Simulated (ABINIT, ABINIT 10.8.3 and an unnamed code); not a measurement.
## GaCuSe2 (I-42d): one GW calculation in two programs

Wanted: a cross-check of GW on GaCuSe2 (I-42d) between programs and kinds of potentials.

Program: ABINIT 10.8.3 and the unnamed code. Level of theory: PBE and many-body steps on it, plane waves. Results are calculated unless marked as measured.

In doubt: a PseudoDojo file used here is known to give poor structures and forces, which bears on pressures, cells, forces and phonons.

## Step 1: The structure

Symmetry: I-42d, No. 122, tetragonal system. The conventional cell has a = 5.619 Å, b = 5.619 Å, c = 11.026 Å, α = 90.00°, β = 90.00°, γ = 90.00°. Nearest to Ga lie 4 Se at 2.42 Å. Nearest to Cu lie 4 Se at 2.42 Å. Nearest to Se lie 2 Ga at 2.42 Å and 2 Cu at 2.42 Å. Farther neighbours and most contacts between anions are not listed.

The cell and positions come from the Crystallography Open Database and are kept as given unless a step says otherwise.

## Step 2: Empty states on the mesh, 2×2×2 mesh, 406 bands

This step: ABINIT 10.8.3; DFT, PBE, plane waves, norm-conserving pseudopotentials.

The sums over transitions need many empty states on a uniform mesh; this step solves for them.

File run.abi:

```
acell 3*1.0 Angstrom
rprim 
  -2.809550000000 2.809550000000 5.513000000000
  2.809550000000 -2.809550000000 5.513000000000
  2.809550000000 2.809550000000 -5.513000000000
ntypat 3
znucl 31 29 34
natom 8
typat 1 1 2 2 3 3 3 3
xred 
  0.500000000000 0.500000000000 0.000000000000
  0.250000000000 0.750000000000 0.500000000000
  0.000000000000 0.000000000000 0.000000000000
  0.750000000000 0.250000000000 0.500000000000
  0.375000000000 0.375620000000 0.500620000000
  0.624380000000 0.125000000000 0.999380000000
  0.875000000000 0.874380000000 0.499380000000
  0.125620000000 0.625000000000 0.000620000000
pp_dirpath "pseudos"
pseudos "Ga.upf, Cu.upf, Se.upf"
ecut 50
ngkpt 2 2 2
nshiftk 1
shiftk 0 0 0
kptopt 1
chksymbreak 0
iscf -2
irdden 1
istwfk *1
nband 406
nbdbuf 36
tolwfr 1e-09
nstep 60
prtvol 0
indata_prefix "in"
outdata_prefix "out"
tmpdata_prefix "tmp"
```

On the command line:

```
$ OMP_NUM_THREADS=4 mpirun -n 4 abinit run.abi > log
```

Numbers of over 12 decimals in the logs are rounded to 6 here.

The log of the run:

```text
.Version 10.8.3 of ABINIT. v10.8.2 released Aug 2026.

 Symmetries : space group I-4 2 d (#122); Bravais tI (body-center tetrag.)
[... echo of the input left out ...]
== DATASET  1 ==================================================================
-   mpi_nproc: 4, omp_nthreads: 4 (-1 if OMP is not activated)

--- !DatasetInfo
iteration_state: {dtset: 1, }
dimensions: {natom: 8, nkpt: 4, mband: 406, nsppol: 1, nspinor: 1, nspden: 1, mpw: 19844, }
cutoff_energies: {ecut:  50.0, pawecutdg:  -1.0, }
[...]
2.98130    2.99133    2.99275    2.99275    3.00081    3.00401    3.00929    3.03482
   3.03485    3.03696    3.03787    3.03838    3.04353    3.05466    3.05471    3.06309
   3.06329    3.08334    3.08526    3.08606    3.09453    3.10246
 prteigrs : prtvol=0 or 1, do not print more k-points.

== END DATASET(S) ==============================================================
================================================================================

 -outvars: echo values of variables after computation  --------
            nband         406
             nkpt           4
          spgroup         122
 [... the other variables as echoed above ...]

 Calculation completed.
```

The job ended after 4.9 min (4 MPI ranks of Arm Neoverse V1, shared host; peak memory 1.2 GiB; 50 min of CPU time).

Numbers from this step:

```yaml
gap: 0.2242 eV
k_of_the_valence_top: 0, 0, 0
k_of_the_conduction_bottom: 0, 0, 0
least_direct_gap: 0.2242 eV
k_points_computed: 4
lowest_point_of_the_top_converged_band_above_the_valence_top: 71.3575 eV
```

On this mesh the gap is 0.224 eV.

The density comes from a self-consistent run that is not shown.

## Step 3: Screening, 2×2×2 mesh, 203 bands, screening to 114.3 eV

The RPA dielectric matrix is built and inverted for each q.

This step: RPA screening on PBE, plane waves, norm-conserving pseudopotentials.

Changes to run.abi since step 2:

```diff
@@ -26,10 +26,11 @@
 chksymbreak 0
-iscf -2
-irdden 1
 istwfk *1
-nband 406
-nbdbuf 36
-tolwfr 1e-09
-nstep 60
-prtvol 0
+occopt 1
+irdwfk 1
+optdriver 3
+nband 203
+ecuteps 4.2
+inclvkb 2
+awtr 1
+symchi 1
 indata_prefix "in"
@@ -37 +38,2 @@
 tmpdata_prefix "tmp"
+gwmem 10
```

On the command line:

```
$ OMP_NUM_THREADS=1 mpirun -n 16 abinit run.abi > log
```

The log of the run:

```text
.Version 10.8.3 of ABINIT. v10.8.2 released Aug 2026.

 Symmetries : space group I-4 2 d (#122); Bravais tI (body-center tetrag.)
[... echo of the input left out ...]
== DATASET  1 ==================================================================
-   mpi_nproc: 16, omp_nthreads: 1 (-1 if OMP is not activated)

--- !DatasetInfo
iteration_state: {dtset: 1, }
dimensions: {natom: 8, nkpt: 4, mband: 203, nsppol: 1, nspinor: 1, nspden: 1, mpw: 19844, }
cutoff_energies: {ecut:  50.0, pawecutdg:  -1.0, }
electrons: {nelect:   1.76000000E+02, charge:   0.00000000E+00, occopt:   1.00000000E+00, tsmear:   1.00000000E-02, }

 SCREENING: Calculation of the susceptibility and dielectric matrices

 Based on a program developped by R.W. Godby, V. Olevano, G. Onida, and L. Reining.
 Incorporated in ABINIT by V. Olevano, G.-M. Rignanese, and M. Torrent.
.Using double precision arithmetic ; gwpc =  8

[... cell and pseudopotentials left out ...]
--------------------------------------------------------------------------------

 ==== K-mesh for the wavefunctions ====
 Number of points in the irreducible wedge :     4
[... list of points left out ...]
 Together with  8 symmetry operations and time-reversal symmetry
 yields     8 points in the full Brillouin Zone.

 ==== Q-mesh for the screening function ====
 Number of points in the irreducible wedge :     4
[... list of points left out ...]
 Together with  8 symmetry operations and time-reversal symmetry
 yields     8 points in the full Brillouin Zone.

 setmesh: FFT mesh size selected  =   120x  120x  120
          total number of points  =      1728000

 vcoul_init : cutoff-mode = AUXILIARY_FUNCTION
 q-points for optical limit:   1
     1)      0.000010    0.000020    0.000030

- screening: taking advantage of time-reversal symmetry
- Maximum band index for partially occupied states nbvw = 88
- Remaining bands to be divided among processors   nbcw = 115
- Number of bands treated by each node ~7

 Number of electrons calculated from density =  176.0000; Expected =  176.0000
 average of density, n =  0.149829
 r_s =    1.1680
 omega_plasma =   37.3382 [eV]

 calculating chi0 at frequencies [eV] :
  1    0.000000E+00    0.000000E+00
  2    0.000000E+00    3.733816E+01

--------------------------------------------------------------------------------
  q-point number  1        q = ( 0.000000, 0.000000, 0.000000) [r.l.u.]
--------------------------------------------------------------------------------
[... chi0 elements left out ...]
 For q-point:  0.000010 0.000020 0.000030
  dielectric constant = 338.8199
  dielectric constant without local fields = 373.7697

  Average fulfillment of the sum rule on Im[epsilon] for q-point    1 :     21.60  [%]
[... wings left out ...]
  q-point number  2        q = ( 0.500000, 0.000000, 0.000000) [r.l.u.]
--------------------------------------------------------------------------------
[... chi0 elements left out ...]
  Average fulfillment of the sum rule on Im[epsilon] for q-point    2 :     23.30  [%]

 [... 2 further q-points ...]
```

Elapsed: 25 min, on 16 MPI ranks; peak memory 10 GiB.

This step gave:

```
ε∞ with local fields, on this mesh, along the program's q direction : 338.8
the same without local fields                                       : 373.8
plasma frequency                                                    : 37.34 eV
plane waves in the screening matrix                                 : 461
```

Local fields lower ε∞ by 9 %. The value itself is an artefact of the mesh, where one narrow direct gap carries too much weight.

## Step 4: ABINIT, norm-conserving, Godby-Needs plasmon pole

The self-energy is evaluated for the states that the input lists, and the levels follow from it, in one-shot runs by the linearised quasiparticle equation.

This step: G0W0 on PBE, plane waves, norm-conserving pseudopotentials.

Changes to run.abi since step 3:

```diff
@@ -29,8 +29,15 @@
 irdwfk 1
-optdriver 3
+optdriver 4
 nband 203
+gwcalctyp 0
+ecutsigx 50
+symsigma 1
+nkptgw 1
+kptgw 
+  0.0000000000 0.0000000000 0.0000000000
+bdgw 
+  86 90
 ecuteps 4.2
-inclvkb 2
-awtr 1
-symchi 1
+irdscr 1
+ppmodel 1
 indata_prefix "in"
@@ -38,2 +45,2 @@
 tmpdata_prefix "tmp"
-gwmem 10
+gwmem 00
```

The log of the run:

```text
.Version 10.8.3 of ABINIT. v10.8.2 released Aug 2026.

 Symmetries : space group I-4 2 d (#122); Bravais tI (body-center tetrag.)
[... echo of the input left out ...]
== DATASET  1 ==================================================================
-   mpi_nproc: 16, omp_nthreads: 1 (-1 if OMP is not activated)

--- !DatasetInfo
iteration_state: {dtset: 1, }
dimensions: {natom: 8, nkpt: 4, mband: 203, nsppol: 1, nspinor: 1, nspden: 1, mpw: 19844, }
cutoff_energies: {ecut:  50.0, pawecutdg:  -1.0, }
electrons: {nelect:   1.76000000E+02, charge:   0.00000000E+00, occopt:   1.00000000E+00, tsmear:   1.00000000E-02, }

 SIGMA: Calculation of the GW corrections

 Based on a program developped by R.W. Godby, V. Olevano, G. Onida, and L. Reining.
 Incorporated in ABINIT by V. Olevano, G.-M. Rignanese, and M. Torrent.
.Using double precision arithmetic ; gwpc =  8

[... cell and pseudopotentials left out ...]
--------------------------------------------------------------------------------

 ==== K-mesh for the wavefunctions ====
 Number of points in the irreducible wedge :     4
[... list of points left out ...]
 Together with  8 symmetry operations and time-reversal symmetry
 yields     8 points in the full Brillouin Zone.

 ==== Q-mesh for screening function ====
 Number of points in the irreducible wedge :     4
[... list of points left out ...]
 Together with  8 symmetry operations and time-reversal symmetry
 yields     8 points in the full Brillouin Zone.

 vcoul_init : cutoff-mode = AUXILIARY_FUNCTION
 q-points for optical limit:   1
     1)      0.000010    0.000020    0.000030
 setmesh: FFT mesh size selected  =   180x  180x  180
          total number of points  =      5832000

 Number of electrons calculated from density =  176.0000; Expected =  176.0000
 average of density, n =  0.149829
 r_s =    1.1680
 omega_plasma =   37.3382 [eV]

 === KS Band Gaps ===
  >>>> For spin  1
   Minimum direct gap =   0.2244 [eV], located at k-point      :   0.0000  0.0000  0.0000
   Fundamental gap    =   0.2244 [eV], Top of valence bands at :   0.0000  0.0000  0.0000
                                       Bottom of conduction at :   0.0000  0.0000  0.0000
 SIGMA fundamental parameters:
 PLASMON POLE MODEL  1
 number of plane-waves for SigmaX                19805
 number of plane-waves for SigmaC and W            461
 number of plane-waves for wavefunctions         19805
 number of bands                                   203
 number of independent spin polarizations            1
 number of spinorial components                      1
 number of k-points in IBZ                           4
 number of q-points in IBZ                           4
 number of symmetry operations                       8
 number of k-points in BZ                            8
 number of q-points in BZ                            8
 number of frequencies for dSigma/dE                 9
 frequency step for dSigma/dE [eV]                0.25
 number of omega for Sigma on real axis              0
 max omega for Sigma on real axis  [eV]           0.00
 zcut for avoiding poles [eV]                     0.10

 EPSILON^-1 parameters (SCR file):
 dimension of the eps^-1 matrix on file            461
 dimension of the eps^-1 matrix used               461
 number of plane-waves for wavefunctions         19805
 number of bands                                   203
 number of q-points in IBZ                           4
 number of frequencies                               2
 number of real frequencies                          1
 number of imag frequencies                          1

 matrix elements of self-energy operator (all in [eV])

 Perturbative Calculation

--- !SelfEnergy_ee
iteration_state: {dtset: 1, }
kpoint     : [   0.000,    0.000,    0.000, ]
spin       : 1
KS_gap     :    0.224
QP_gap     :    0.597
Delta_QP_KS:    0.373
data: !SigmaeeData |
     Band     E0 <VxcDFT>   SigX SigC(E0)      Z dSigC/dE  Sig(E)    E-E0       E
       86   5.675 -23.582 -27.497   4.501   0.758  -0.319 -23.137   0.445   6.120
       87   5.675 -23.582 -27.497   4.501   0.758  -0.319 -23.137   0.445   6.120
       88   5.803 -23.857 -27.887   4.621   0.757  -0.321 -23.409   0.447   6.250
       89   6.027 -13.773  -9.748  -3.016   0.813  -0.230 -12.953   0.820   6.848
       90   7.704 -11.977  -8.460  -2.944   0.815  -0.227 -11.511   0.466   8.171

== END DATASET(S) ==============================================================
================================================================================

 -outvars: echo values of variables after computation  --------
           etotal      0.0000000000E+00
            nband         203
             nkpt           4
          spgroup         122
 [... the other variables as echoed above ...]

 Calculation completed.
```

Elapsed: 61 s, on 16 MPI ranks; peak memory 20 GiB.

Numbers from this step:

```
G0W0 gap on the points computed              : 0.5980 eV
starting gap on the mesh                     : 0.2242 eV
k of the valence top                         : 0, 0, 0
k of the conduction bottom                   : 0, 0, 0
Z at the valence top                         : 0.757
Z at the conduction bottom                   : 0.813
least direct G0W0 gap on the computed points : 0.5980 eV
```

The gap on the mesh goes from 0.22 eV to 0.60 eV, a correction of +0.37 eV.

(Continued in part 2 of 2.)

[Paths, hosts, dates, memory and timing lines, banners, echoed tables and standing remarks are left out of the program output.]

[Logs are printed without paths, hosts, clocks, repeated set-up lines and the standing remarks that a program may print on its own settings, such as how far it seeks lower states.]

[Runs of the session that timed out or met a known fault of the program may be left out.]

[Hosts, paths, dates, database ids (printed as entryN), source tags and the programs' standing remarks are cut or masked in the printed files.]

[G0W0 gaps are taken among the corrected bands and points alone; a level outside them can change the order at an edge.]

[Where the unnamed code stands beside ABINIT at settings called matched, ABINIT's density can come from a denser mesh and the files from another edition; pairs whose starting gaps differed by over 0.03 eV were left out, so agreement reads better than it is.]
